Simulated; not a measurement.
# EuAg: which magnetic order is lowest, part 2 of 2

A self-consistent run ends on one state, which hangs on the start. Several orders of EuAg are therefore started and their energies compared.

Plane-wave spin-polarised DFT; first run at PBEsol with U = 6 eV on Eu f; each input names its own settings.

So far, largest site moment (μB): step 2 (run 1 (ferro ++++)) 6.96; step 3 (start 2: antiferro +−+−) 6.94; step 4 (run 3 (antiferro ++−−)) 6.95.

In doubt: couplings from runs with rigid moments are approximate, which bears on exchange couplings and what follows from them.

### Step 5. Start 4: antiferro +−−+

Level of this step: PBEsol with U = 6 eV on Eu f; plane-wave spin-polarised DFT, collinear, default PAW files, self-consistent single point.

input.yaml

```yaml
crystal:
  lattice:
    - [8.037, 0.0, 0.0]
    - [0.0, 4.764, 0.0]
    - [0.0, 0.0, 6.258]
  atoms:
    - { symbol: Eu, position: [0.179, 0.25, 0.135], spin: 7.0 }
    - { symbol: Eu, position: [0.321, 0.75, 0.635], spin: -7.0 }
    - { symbol: Eu, position: [0.679, 0.25, 0.365], spin: -7.0 }
    - { symbol: Eu, position: [0.821, 0.75, 0.865], spin: 7.0 }
    - { symbol: Ag, position: [0.056, 0.25, 0.62] }
    - { symbol: Ag, position: [0.444, 0.75, 0.12] }
    - { symbol: Ag, position: [0.556, 0.25, 0.88] }
    - { symbol: Ag, position: [0.944, 0.75, 0.38] }
magnetization:
  spin_polarized: true
kpoints:
  mp_grid: { grid: [4, 8, 6] }
hamiltonian:
  xc: pbesol
  hubbard:
    sites: [{ species: Eu, l: f, u_eff: 6.0 }]
    projectors: ortho-atomic
scf:
  occupations: { method: fermi_dirac, width: 0.05 }
checkpoint:
  write: ground.run
  compress: false
  write_wavefunctions: false
  write_every: 100000
```

On the command line:

```
$ dft run input.yaml --threads 4 --pin off --max-ram 8192MiB --backend cpu --events-out ev --progress --plain --runs-dir out
```

Numbers of over 12 decimals in the logs are rounded to 6 here.

What it wrote:

```text
[...]
Crystal: 8 atoms, lattice volume = 239.608 Å³
Basis set: ecut = 420 eV, 4657 PW (Γ)
Bands: 104, of which v1, the nominal top of the filled ones, is band 72 counted from 1 (71 counted from 0)
Symmetry: 4 space group operations
[...]
k-points: 70 of 192
[...]
Per-site moments (μB) at R_I (Å): [(6.946801, 1.316725), (-6.946801, 1.316725), (-6.946801, 1.316725), (6.946801, 1.316725), (0.000822917, 1.219490), (-0.000822823, 1.219490), (-0.000822823, 1.219490), (0.000822917, 1.219490)]
Free energy (F): -64747.640076 eV
[...]
Internal energy: -64747.599949 eV  (E = F + TS)
E sigma→0 (E₀):  -64747.620013 eV
Entropy (-TS):   -0.040127 eV (-5.016 meV/atom)
Fermi energy:    11.111492 eV
[...]
Occupation matrices written to <dir>
[key lines of the parts left out:]
SCF converged after 16 iterations (9 of them in the search for the orbital order of the open f shells)
Magnetization: 0.0000 μB (72.0000 up, 72.0000 down)
```

Elapsed: 2.8 min, on 4 threads of Arm Neoverse V2, shared host; peak memory 2.9 GiB.

The run ends antiferromagnetic, with moments up to 6.95 μB, 3.94 meV an atom above the first run in free energy.

### Step 6. Order 5, typed as antiferro q=(0,1/2,1/2) +−+−+−−+

Wavevectors q are in fractions of the reciprocal vectors of the first cell as typed.

The cell is doubled to 16 atoms to hold this order.

input.yaml, the sections that differ from step 5:

```yaml
crystal:
  lattice:
    - [8.037, 0.0, 0.0]
    - [0.0, 9.528, 0.0]
    - [0.0, 4.764, 6.258]
  atoms:
    - { symbol: Eu, position: [0.179, 0.0575, 0.135], spin: 7.0 }
    - { symbol: Eu, position: [0.179, 0.5575, 0.135], spin: -7.0 }
    - { symbol: Eu, position: [0.321, 0.0575, 0.635], spin: 7.0 }
    - { symbol: Eu, position: [0.321, 0.5575, 0.635], spin: -7.0 }
    - { symbol: Eu, position: [0.679, 0.9425, 0.365], spin: 7.0 }
    - { symbol: Eu, position: [0.679, 0.4425, 0.365], spin: -7.0 }
    - { symbol: Eu, position: [0.821, 0.9425, 0.865], spin: -7.0 }
    - { symbol: Eu, position: [0.821, 0.4425, 0.865], spin: 7.0 }
    - { symbol: Ag, position: [0.056, 0.815, 0.62] }
    - { symbol: Ag, position: [0.056, 0.315, 0.62] }
    - { symbol: Ag, position: [0.444, 0.315, 0.12] }
    - { symbol: Ag, position: [0.444, 0.815, 0.12] }
    - { symbol: Ag, position: [0.556, 0.685, 0.88] }
    - { symbol: Ag, position: [0.556, 0.185, 0.88] }
    - { symbol: Ag, position: [0.944, 0.185, 0.38] }
    - { symbol: Ag, position: [0.944, 0.685, 0.38] }
kpoints:
  mp_grid: { grid: [4, 6, 6] }
# magnetization, hamiltonian, scf, checkpoint: as in step 5
```

What it wrote:

```text
Engine: dft, aarch64-unknown-linux-gnu
Pseudopotentials: kind: paw
Pseudopotential: Eu, paw, valence charge 17, recommended cutoff 420 eV (normal), Eu.paw
Pseudopotential: Ag, paw, valence charge 19, recommended cutoff 420 eV (normal), Ag.paw
Functional definition: PBEsol
  exchange = pbesol_x
  correlation = pbesol_c
Crystal: 16 atoms, lattice volume = 479.216 Å³
Basis set: ecut = 420 eV, 9369 PW (Γ)
Bands: 207, of which v1, the nominal top of the filled ones, is band 144 counted from 1 (143 counted from 0)
Symmetry: 2 space group operations
[...]
preconditioner: auto → Kerker (q_TF=auto, 2.506 Å⁻¹)  [metal: Δε(μ)=0.003 eV  Ē_g=11.114 eV  σ=0.050 eV  W_gap=0.01  n_scr=120 (ndim 8)  ℏωp=24.5 eV  f_vac=0.000  D(μ)=12.47/eV (n_scr^D=78)]
spin=Collinear: Kerker preconditioning applied to the charge; magnetization (m = ρ↑ − ρ↓) channel mixes plain (no charge-response kernel on spin).
SCF iter   2: F=—  HF=-129486.680949 eV  |F-HF|=—  |Δ(HF+E_count)|=    1.30e0  Δρ=3.14e-2 (↑3.14e-2 ↓3.14e-2)  dr2=1.13e1  dr2_m=1.96e0  M=0.000 μB ∫|m|=56.796 μB  β_m=0.43  ethr=3.10e-3  ⟨swp⟩=3.3  Hψ=45103  notcnv=0
```

Elapsed: 5 min, on 4 threads; peak memory 6.5 GiB.

The run was cut off at its time limit.

### Step 7. Ranking

Lowest of the starts tried; no proof of the ground state. Ranking, by row:

```
   typed order        final state  order kept  energy over the lowest (meV an atom)  energy (meV a magnetic atom)  largest moment (μB)  net moment (μB a cell)  atoms
    ferro ++++      ferromagnetic         yes                                     0                             0                6.962                    29.1      8
antiferro +--+  antiferromagnetic         yes                                 3.945                          7.89                6.947                       0      8
antiferro ++--  antiferromagnetic         yes                                 4.605                          9.21                6.946                       0      8
antiferro +-+-  antiferromagnetic         yes                                 6.162                         12.32                6.939                       0      8
```

### Step 8. Against a Heisenberg model

Couplings from a run on the lowest state (rigid moments), for some of the shells:

```
 pair  distance (Å)  mean J (meV)  range within the shell (meV)
Eu–Eu          4.09          1.17                           1.0
Eu–Eu          4.27         0.661                             0
Eu–Eu          4.76        0.0347                             0
Eu–Eu          5.90         0.328                             0
Eu–Eu          5.93         0.163                             0
Eu–Eu          6.26         0.165                             0
Eu–Eu          6.27       -0.0339                             0
Eu–Eu          6.40        0.0671                             0
```

With E = −Σ J e·e over ordered pairs, summed pair by pair out to 11.30 Å, the orders cost (meV a magnetic atom):

```
   typed order  self-consistent  from the couplings
    ferro ++++              0.0                 0.0
antiferro +--+              7.9                 9.6
antiferro ++--              9.2                11.9
antiferro +-+-             12.3                15.1
```

### Step 9. What came out

```yaml
lowest_state_found: ferromagnetic (typed ferro ++++)
largest_site_moment_in_that_state: 6.96 μB
net_moment_a_cell_in_that_state: 29.1 μB
next_state: antiferromagnetic, 7.89 meV a magnetic atom higher
```

What this shows: Of the runs that finished, the ferromagnetic state from the start «ferro ++++» lies lowest, with moments up to 6.96 μB, 7.9 meV a magnetic atom below the next, an antiferromagnetic state. The moments on Eu change by no more than 1 % between the orders, so they keep their size. A coupling run on the lowest state with moments reads a negative rotation (-0.072 meV a cell at q = (0.17, 0.12, 0.00) of its cell, a point of a coarse mesh), so another order, collinear or not, may lie lower; for orders in the ranking the self-consistent energies outweigh this reading. The couplings rank the orders as the self-consistent runs do; the largest miss is 2.80 meV, on an order at 12.3 meV. Not in the ranking, since the run did not finish: «antiferro q=(0,1/2,1/2) +−+−+−−+».

**Limits.** Only free energies at a smearing of 0.05 eV are compared; with states at the Fermi level the differences shift at zero width. Only the starts of this study were tried, which is no proof of the ground state: further patterns and wavevectors are not in the ranking. The cell is a database entry; whether it is the phase that this substance takes at low temperature was not checked, so the results belong to this structure alone. The 4f shell is half filled, so it carries no orbital moment to first order.

[Logs and program files are shortened in this print: banners, set-up blocks, solver, clock and traceback lines can be left out without a mark of their own.]

[Logs are printed without paths, hosts, clocks, repeated set-up lines and the standing remarks that a program may print on its own settings, such as how far it seeks lower states.]

[Hosts, paths, dates, database ids (printed as entryN), source tags and the programs' standing remarks are cut or masked in the printed files.]

[Where a cell is said to come from a database of computed structures, the database is the Materials Project.]
